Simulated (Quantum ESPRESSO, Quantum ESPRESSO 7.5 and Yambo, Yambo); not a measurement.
## Beyond one shot: CuCl (Nantokite)

Wanted: G0W0 and self-consistent gaps of CuCl (Nantokite).

Main program and level: Quantum ESPRESSO 7.5 and Yambo 5.3.0; PBE and many-body steps on it, plane waves.

The database entry behind the starting cell differs from later determinations by our own check (0.1 to 0.3 % short, probably kX units), so it need not match the best structure at ambient conditions.

In doubt: a PseudoDojo file used here is known to give poor structures and forces, which bears on pressures, cells, forces and phonons.

## (1) Set-up

Symmetry: F-43m, No. 216, cubic system. The conventional cell has a = 5.406 Å, b = 5.406 Å, c = 5.406 Å, α = 90.00°, β = 90.00°, γ = 90.00°. Nearest to Cu lie 4 Cl at 2.34 Å. Cl has 4 Cu at 2.34 Å nearest. Farther neighbours and most contacts between anions are not listed.

As a file:

```cif
data_structure
_symmetry_space_group_name_H-M 'F-43m'
_symmetry_Int_Tables_number 216
_cell_length_a 5.4057
_cell_length_b 5.4057
_cell_length_c 5.4057
_cell_angle_alpha 90.000
_cell_angle_beta 90.000
_cell_angle_gamma 90.000
_cell_volume 157.96
loop_
_atom_site_label
_atom_site_type_symbol
_atom_site_symmetry_multiplicity
_atom_site_Wyckoff_symbol
_atom_site_fract_x
_atom_site_fract_y
_atom_site_fract_z
_atom_site_occupancy
Cu1 Cu 4 a 0.00000 0.00000 0.00000 1
Cl1 Cl 4 d 0.25000 0.25000 0.75000 1
```

The cell and positions come from the Crystallography Open Database and are kept as given unless a step says otherwise.

## (2) Empty states on the mesh, 4×4×4 mesh, 138 bands

This step: Quantum ESPRESSO 7.5; DFT, PBE, plane waves, norm-conserving pseudopotentials.

The sums over transitions need many empty states on a uniform mesh; this step solves for them.

The input, pw.in:

```
&control
  calculation = 'nscf'
  prefix = 'x'
  outdir = 'o'
  pseudo_dir = 'pseudo'
/
&system
  ibrav = 0
  nat = 2
  ntyp = 2
  ecutwfc = 84.0
  nbnd = 138
  force_symmorphic = .true.
/
&electrons
  conv_thr = 1e-9
  electron_maxstep = 80
  diago_full_acc = .true.
  diago_thr_init = 5e-6
/
ATOMIC_SPECIES
  Cu 63.546 Cu.upf
  Cl 35.45 Cl.upf
CELL_PARAMETERS angstrom
  -0.0000000000 2.7028500000 2.7028500000
  2.7028500000 -0.0000000000 2.7028500000
  2.7028500000 2.7028500000 -0.0000000000
ATOMIC_POSITIONS crystal
  Cu 0.0000000000 0.0000000000 0.0000000000
  Cl 0.2500000000 0.2500000000 0.2500000000
K_POINTS automatic
  4 4 4 0 0 0
```

On the command line:

```bash
$ OMP_NUM_THREADS=1 mpirun -n 4 pw.x -nk 4 -in pw.in > pw.out
```

What it wrote:

```text
Program PWSCF v.7.5 starts

     This program is part of the open-source Quantum ESPRESSO suite
     for quantum simulation of materials; please cite
         "P. Giannozzi et al., J. Phys.:Condens. Matter 21 395502 (2009);
         "P. Giannozzi et al., J. Phys.:Condens. Matter 29 465901 (2017);
         "P. Giannozzi et al., J. Chem. Phys. 152 154105 (2020);
     in publications or presentations arising from this work. More details at

     Atomic positions and unit cell read from directory:
     o/x.save/

     Message from routine setup:
[...]
k =-0.3536-0.3536 0.3536 (  3444 PWs)   bands (ev):

[...]
75.4594  77.3422  78.2710  78.2710  78.3448  78.3448  79.1320  80.6857
     [... 6 further rows ...]
   117.2743 117.3411 117.3411 118.2787 118.2787 118.3164 121.3055 121.3055
   121.6478 122.9231

          k = 0.3536 0.0000 0.0000 (  3479 PWs)   bands (ev):

     [... further k-points ...]

     highest occupied, lowest unoccupied level (ev):     7.6222    8.1554

     XML data file, pseudopotentials, collected wavefunctions

=------------------------------------------------------------------------------=
   JOB DONE.
=------------------------------------------------------------------------------=
```

Elapsed: 9.2 s, on 4 MPI ranks of Arm Neoverse V1, shared host; peak memory 0.36 GiB; 37 s of CPU time.

This step gave:

- gap: 0.5333 eV
- k of the valence top: 0, 0, 0
- k of the conduction bottom: 0, 0, 0
- least direct gap: 0.5333 eV
- k points computed: 8
- lowest point of the top converged band, above the valence top: 113.3635 eV

On this mesh the gap is 0.533 eV.

The density comes from a self-consistent run that is not shown.

## (3) Conversion and set-up

This step: Yambo 5.3.0; conversion and set-up on PBE, plane waves, norm-conserving pseudopotentials.

The states are converted to the many-body program's format and the q mesh is built.

On the command line:

```bash
$ (cd o/x.save; p2y > p2y.log; mv SAVE ../..); yambo > setup.log
```

What it wrote:

```text
 Yambo, version 5.3.0

 [02] CORE Variables Setup
 =========================

  [02.01] Unit cells
  ==================

  Cell kind             :  FCC
  Atoms in the cell     :  Cu  Cl
  number of Cu atoms    :  1
  number of Cl atoms    :  1

  List of atomic masses
  Mass of Cu    :  63.54600
  Mass of Cl    :  35.45000

  List of atomic coordinates    : [cc]
  Cu1       :  0.000000  0.000000  0.000000  order 1
  Cl1       :  2.553823  2.553823  2.553823  order 2

  Alat factors          :  5.107646  5.107646  5.107646 [a.u.]
  Direct lattice volume :  266.4971 [a.u.]
[...]
==========================================

 IBZ Q-points                                      :   8
 BZ  Q-points                                      :   64

 K/Q-points units:
 rlu = crystal or reduced units; cc = cartesian coordinates; iku = interal k-units

 Q [1]          [rlu]:  0.000000  0.000000  0.000000
 Q [2]          [rlu]: -0.90400E-17 -0.90400E-17  0.25000
 Q [3]          [rlu]:  0.18080E-16  0.18080E-16 -0.50000
[...]
Q [7]          [rlu]:  0.95323E-17 -0.50000     -0.50000
 Q [8]          [rlu]:  0.250000 -0.500000 -0.250000

  [03.01] X indexes
  =================

   [03.01.01] Sigma indexes
   ========================

 [06] Game Over & Game summary
```

## (4) G0W0

G0W0 replaces the xc potential by the self-energy, built once from these orbitals. Only a window of levels is corrected, while the sums run over the empty bands that the input names.

This step: G0W0 on PBE, plane waves, norm-conserving pseudopotentials.

The input, gw1.in:

```
HF_and_locXC
gw0
dyson
ppa
em1d
rim_cut
RandQpts= 1000000
RandGvec= 1 RL
EXXRLvcs= 84 Ry
VXCRLvcs= 336 Ry
Chimod= "HARTREE"
% BndsRnXp
 1 | 138 |
%
NGsBlkXp= 15 Ry
% LongDrXp
 1 | 1 | 1 |
%
% GbndRnge
 1 | 138 |
%
DysSolver= "n"
ExtendOut
PPAPntXp= 27.21138 eV
% QPkrange
 1 | 1 | 12 | 15 |
%
```

On the command line:

```bash
$ OMP_NUM_THREADS=1 mpirun -n 4 yambo -F gw1.in -J gw1 -C gw1 > gw1.log
```

What it wrote:

```text
 Yambo, version 5.3.0

 [02] CORE Variables Setup
 =========================

  [... cell, symmetries and grids as in the set-up ...]

  [02.05] Energies & Occupations
  ==============================

  [X] === General ===
  [X] Electronic Temperature                        :  0.000000  0.000000 [eV K]
  [X] Bosonic    Temperature                        :  0.000000  0.000000 [eV K]
  [X] Finite Temperature mode                       : no
  [X] El. density                                   :  0.65838E+24 [cm-3]
  [X] Fermi Level                                   :  7.622151 [eV]

  [X] === Gaps and Widths ===
  [X] Conduction Band Min                           :  0.533284 [eV]
  [X] Valence Band Max                              :  0.000000 [eV]
  [X] Filled Bands                                  :  13
  [X] Empty Bands                                   :   14  138
  [X] Direct Gap                                    :  0.533284 [eV]
  [X] Direct Gap localized at k                     :  1
  [X] Indirect Gap                                  :  0.533284 [eV]
  [X] Indirect Gap between kpts                     :  1  1
  [X] Last valence band width                       :  1.105528 [eV]
  [X] 1st conduction band width                     :  4.500600 [eV]

 [03] Transferred momenta grid and indexing
 ==========================================

 IBZ Q-points                                      :   8
 BZ  Q-points                                      :   64

 K/Q-points units:
 rlu = crystal or reduced units; cc = cartesian coordinates; iku = interal k-units

 Q [1]          [rlu]:  0.000000  0.000000  0.000000
 Q [2]          [rlu]: -0.90400E-17 -0.90400E-17  0.25000
 Q [3]          [rlu]:  0.18080E-16  0.18080E-16 -0.50000
 Q [4]          [rlu]: -0.47661E-17  0.25000      0.25000
 Q [5]          [rlu]: -0.90400E-17  0.25000      0.50000
 Q [6]          [rlu]:  0.18080E-16  0.25000     -0.25000
 Q [7]          [rlu]:  0.95323E-17 -0.50000     -0.50000
 Q [8]          [rlu]:  0.250000 -0.500000 -0.250000

 [04] Coloumb potential Random Integration (RIM)
 ===============================================

  [04.01] RIM initialization
  ==========================

  * Diagonal components only detected *

  8 x (sBL volume)        :  0.116348 [a.u.]
  sBZ random points       :  1000000
  Points outside the sBZ  :   7996195
  RL volume               :  0.930780 [a.u.]
  Integrated volume       :  0.931223 [a.u.]

  [04.02] RIM integrals
  =====================

  Gamma point sphere radius             :  0.088553 [a.u.]
  Points outside the sphere             :   799659
  [Int_sBZ(q=0) 1/q^2]*(Vol_sBZ)^(-1/3) =:  7.764404
                                 should be <:  7.795600

  Summary of Coulomb integrals for non-metallic bands |Q|[au] RIM/Bare

  Q [1] 0.100000E-4 0.995998 * Q [2] 0.266336 1.064860
  Q [4] 0.307538 1.063731 * Q [6] 0.434925 1.026772
  Q [5] 0.509994 1.019350 * Q [3] 0.532672 1.017217
  Q [7] 0.615076 1.013507 * Q [8] 0.687676 1.010541

 [05] Dipoles
 ============

  [05.01] Setup: observables and procedures
  =========================================

 [06] Dynamic Dielectric Matrix (PPA)
 ====================================

 [WR./gw1//ndb.pp]---------------------------------------------------------------
  Brillouin Zone Q/K grids (IBZ/BZ)                :    8   64    8   64
  RL vectors                                       :   4279 [WF]
  Coulomb cutoff potential                         : none
  Electronic Temperature                           :  0.000000 [K]
  Bosonic    Temperature                           :  0.000000 [K]
  PPA    diel. fun.  energies                      : Perdew, Burke & Ernzerhof(X)+Perdew, Burke & Ernzerhof(C)
  wavefunctions                                    : Perdew, Burke & Ernzerhof(X)+Perdew, Burke & Ernzerhof(C)
  Global Gauge                                     : length
  X matrix size                                    :  283
  X band range                                     :    1  138
  X e/h energy range                               : -1.000000 -1.000000 [eV]
  X Time ordering                                  : R
  X Hxc Kernel                                     : HARTREE
  X Drude frequency                                :  0.000000  0.000000
  X poles                                          :  100.0000 [o/o]
  RL vectors in the sum                            :   4279
  [r,Vnl] included                                 : yes
  Field direction                                  :  0.577350E-5  0.577350E-5  0.577350E-5
  BZ energy Double Grid                            : no
  BZ energy DbGd points                            : 0
  BZ Q point size factor                           : -1.000000
  X Optical Averaged directions                    : none

 [07] Local Exchange-Correlation + Non-Local Fock
 ================================================

 [VXC] Plane waves :  27725
 [EXS] Plane waves :   3527

 QP @ state[ 1 ] K range:  1  1
 QP @ state[ 1 ] b range:  12  15

 [xc] Functional : Perdew, Burke & Ernzerhof(X)+Perdew, Burke & Ernzerhof(C)
 [xc] LIBXC used to calculate xc functional
  PP Number of Atomic Species                      :  2
  NLCC RL compoments                               :  27725
  PP Number of Atomic Species                      :  2
  NLCC RL compoments                               :  27725

 [xc] E_xc :  -20.64911 [Ha]
      E_xc :  -41.29822 [Ry]

  Local XC kind (lXC) : Perdew, Burke & Ernzerhof(X)+Perdew, Burke & Ernzerhof(C)
  Non-Local XC kind (nlXC) : Hartree-Fock

  Corrections @ K [1] :  [eV]
 <12|nlXC|12> = -35.76027  0.38540E-17 <12|lXC|12> = -28.89121 -0.18882E-15
 <13|nlXC|13> = -35.76023 -0.57642E-17 <13|lXC|13> = -28.89122  0.94408E-16
 <14|nlXC|14> = -5.950917 -0.16936E-18 <14|lXC|14> = -10.29704  0.18882E-15
 <15|nlXC|15> = -6.008280  0.75123E-18 <15|lXC|15> = -11.24837 -0.47204E-16

 [08] Dyson equation: Newton solver
 ==================================

  [08.01] G0W0 (W PPA)
  ====================

  [  GW  ] Bands range     :    1  138
  [GW/PPA] G damping       :  0.100000 [eV]

  QP @ state[ 1 ] K range:  1  1
  QP @ state[ 1 ] b range:  12  15

   Sc/G bands                                       :    1  138
   Sc/G damping                                     :  0.100000 ev
   Sc bands terminator                              : no
   Sx RL components                                 :   3527

   QP @ state[ 1 ] K range                          :  1  1
   QP @ state[ 1 ] b range                          :  12  15
   GF energies kind                                 : Perdew, Burke & Ernzerhof(X)+Perdew, Burke & Ernzerhof(C)
   GF WF`s kind                                     : Perdew, Burke & Ernzerhof(X)+Perdew, Burke & Ernzerhof(C)
   Xs energies kind                                 : Perdew, Burke & Ernzerhof(X)+Perdew, Burke & Ernzerhof(C)
   Xs WF`s kind                                     : Perdew, Burke & Ernzerhof(X)+Perdew, Burke & Ernzerhof(C)

 [11] Game Over & Game summary
```

Numbers from this step:

```yaml
g0w0_gap_on_the_points_computed: 1.132 eV
starting_gap_on_the_mesh: 0.5333 eV
k_of_the_valence_top: 0, 0, 0
k_of_the_conduction_bottom: 0, 0, 0
least_direct_g0w0_gap_on_the_computed_points: 1.132 eV
z_at_the_valence_top: 0.7445
z_at_the_conduction_bottom: 0.8155
```

The gap on the mesh goes from 0.53 eV to 1.13 eV, a correction of +0.60 eV.

## (5) evGW0, cycle 1

This step: evGW0 on PBE, plane waves, norm-conserving pseudopotentials.

gw3.in, as its differences from gw1.in of step 4:

```diff
@@ -25,3 +25,4 @@
 % QPkrange
- 1 | 1 | 12 | 15 |
+ 1 | 8 | 7 | 17 |
 %
+GfnQPdb= "E < ./gw2/ndb.QP"
```

On the command line:

```bash
$ OMP_NUM_THREADS=1 mpirun -n 4 yambo -F gw3.in -J gw3,gw1_W -C gw3 > gw3.log
```

What it wrote:

```text
 Yambo, version 5.3.0

 [02] CORE Variables Setup
 =========================

  [... cell, symmetries and grids as in the set-up ...]

  [02.05] Energies & Occupations
  ==============================

  [X] === General ===
  [X] Electronic Temperature                        :  0.000000  0.000000 [eV K]
  [X] Bosonic    Temperature                        :  0.000000  0.000000 [eV K]
  [X] Finite Temperature mode                       : no
  [X] El. density                                   :  0.65838E+24 [cm-3]
  [X] Fermi Level                                   :  7.622151 [eV]

  [X] === Gaps and Widths ===
  [X] Conduction Band Min                           :  0.533284 [eV]
  [X] Valence Band Max                              :  0.000000 [eV]
  [X] Filled Bands                                  :  13
  [X] Empty Bands                                   :   14  138
  [X] Direct Gap                                    :  0.533284 [eV]
  [X] Direct Gap localized at k                     :  1
  [X] Indirect Gap                                  :  0.533284 [eV]
  [X] Indirect Gap between kpts                     :  1  1
  [X] Last valence band width                       :  1.105528 [eV]
  [X] 1st conduction band width                     :  4.500600 [eV]

 [03] Transferred momenta grid and indexing
 ==========================================

 IBZ Q-points                                      :   8
 BZ  Q-points                                      :   64

 K/Q-points units:
 rlu = crystal or reduced units; cc = cartesian coordinates; iku = interal k-units

 Q [1]          [rlu]:  0.000000  0.000000  0.000000
 Q [2]          [rlu]: -0.90400E-17 -0.90400E-17  0.25000
 Q [3]          [rlu]:  0.18080E-16  0.18080E-16 -0.50000
[...]
[G+QP] Indirect Gap                               :  1.131903 [eV]
  [G+QP] Indirect Gap between kpts                  :  1  1
  [G+QP] Last valence band width                    :  1.175621 [eV]
  [G+QP] 1st conduction band width                  :  4.683663 [eV]

  [coarse-grid] Minimum Bare Gap        [ev]:  0.533284
  [coarse-grid] Minimum Gap Correction  [ev]:  0.598619

  Eqp @ K [1]
  -125.8966  -77.6330  -77.6330  -77.6330  -19.2754   -5.5506   -5.4728   -5.4729
   -1.57883     -1.57872    -0.288890E-3 -0.791347E-4   0.00000      1.13190      7.65236      7.65240
    7.65233  12.48317  12.48317  13.84157  15.74213  15.74213  15.74213  18.50494
[...]
Eqp @ K [2]
[...]
Eqp @ K [3]
[...]
Eqp @ K [4]
[...]
Eqp @ K [5]
[...]
[... 2 further k-points ...]
  Eqp @ K [8]
[...]
8.54590  12.37536  14.32418  14.72466  14.98783  17.68290  20.63002  21.45891
   22.00953  23.60037  24.76516  25.02144  26.35497  30.37944  31.03081  31.17068

 [07] Dipoles
 ============

  [07.01] Setup: observables and procedures
  =========================================

 [08] Dynamic Dielectric Matrix (PPA)
 ====================================

   Sc/G bands                                       :    1  138
   Sc/G damping                                     :  0.100000 ev
   Sc bands terminator                              : no
   Sx RL components                                 :   3527

   QP @ state[ 1 ] K range                          :   1   8
   QP @ state[ 1 ] b range                          :   7  17
   GF energies kind                                 : Perdew, Burke & Ernzerhof(X)+Perdew, Burke & Ernzerhof(C)+ E < ./gw2/ndb.QP + @E Fit
   GF WF`s kind                                     : Perdew, Burke & Ernzerhof(X)+Perdew, Burke & Ernzerhof(C)
   Xs energies kind                                 : Perdew, Burke & Ernzerhof(X)+Perdew, Burke & Ernzerhof(C)
   Xs WF`s kind                                     : Perdew, Burke & Ernzerhof(X)+Perdew, Burke & Ernzerhof(C)

 [13] Game Over & Game summary
```

Hardware: 4 MPI ranks.

Numbers from this step:

```
quasiparticle gap on the mesh                         : 1.247 eV
gap of the density functional on the mesh             : 0.5333 eV
k of the valence top                                  : 0, 0, 0
k of the conduction bottom                            : 0, 0, 0
least direct quasiparticle gap on the computed points : 1.247 eV
Z at the valence top                                  : 0.7469
Z at the conduction bottom                            : 0.8243
```

Against G0W0 in Yambo (4×4×4 mesh, 138 bands, screening to 204.1 eV, Godby-Needs plasmon pole), the gap moves by +0.115 eV.

The program's own table gives 1.352 eV, which is too large where the input levels are shifted: this version takes Σc at the unshifted level E₀, yet steps from the shifted one. The value above is the Newton step from E₀, E₀ + Z(Σc + Σx − Vxc), rebuilt from the printed columns.

## (6) evGW0, cycle 2

The corrected levels of the last cycle go back in.

gw4.in, as its differences from gw3.in of step 5:

```diff
@@ -27,2 +27,2 @@
 %
-GfnQPdb= "E < ./gw2/ndb.QP"
+GfnQPdb= "E < ./gw3_fix/ndb.QP"
```

On the command line:

```bash
$ OMP_NUM_THREADS=1 mpirun -n 4 yambo -F gw4.in -J gw4,gw1_W -C gw4 > gw4.log
```

What it wrote:

```text
 Yambo, version 5.3.0

 [02] CORE Variables Setup
 =========================

  [... cell, symmetries and grids as in the set-up ...]

  [02.05] Energies & Occupations
  ==============================

  [X] === General ===
  [X] Electronic Temperature                        :  0.000000  0.000000 [eV K]
  [X] Bosonic    Temperature                        :  0.000000  0.000000 [eV K]
  [X] Finite Temperature mode                       : no
  [X] El. density                                   :  0.65838E+24 [cm-3]
[...]
Sx RL components                                 :   3527

   QP @ state[ 1 ] K range                          :   1   8
   QP @ state[ 1 ] b range                          :   7  17
   GF energies kind                                 : Perdew, Burke & Ernzerhof(X)+Perdew, Burke & Ernzerhof(C)+ E < ./gw2/ndb.QP + @E Fit+ E < ./gw3_fix/
   GF WF`s kind                                     : Perdew, Burke & Ernzerhof(X)+Perdew, Burke & Ernzerhof(C)
   Xs energies kind                                 : Perdew, Burke & Ernzerhof(X)+Perdew, Burke & Ernzerhof(C)
   Xs WF`s kind                                     : Perdew, Burke & Ernzerhof(X)+Perdew, Burke & Ernzerhof(C)

 [13] Game Over & Game summary
```

Numbers from this step:

```
quasiparticle gap on the mesh                         : 1.267 eV
gap of the density functional on the mesh             : 0.5333 eV
k of the valence top                                  : 0, 0, 0
k of the conduction bottom                            : 0, 0, 0
least direct quasiparticle gap on the computed points : 1.267 eV
```

Against the cycle before, the gap moves by +0.021 eV.

The program's own table gives 1.392 eV, which is too large where the input levels are shifted: this version takes Σc at the unshifted level E₀, yet steps from the shifted one. The value above is the Newton step from E₀, E₀ + Z(Σc + Σx − Vxc), rebuilt from the printed columns.

(Continued in part 2 of 2.)

[Paths, hosts, dates, memory and timing lines, banners, echoed tables and standing remarks are left out of the program output.]

[Logs are printed without paths, hosts, clocks, repeated set-up lines and the standing remarks that a program may print on its own settings, such as how far it seeks lower states.]

[Runs of the session that timed out or met a known fault of the program may be left out.]

[Hosts, paths, dates, database ids (printed as entryN), source tags and the programs' standing remarks are cut or masked in the printed files.]
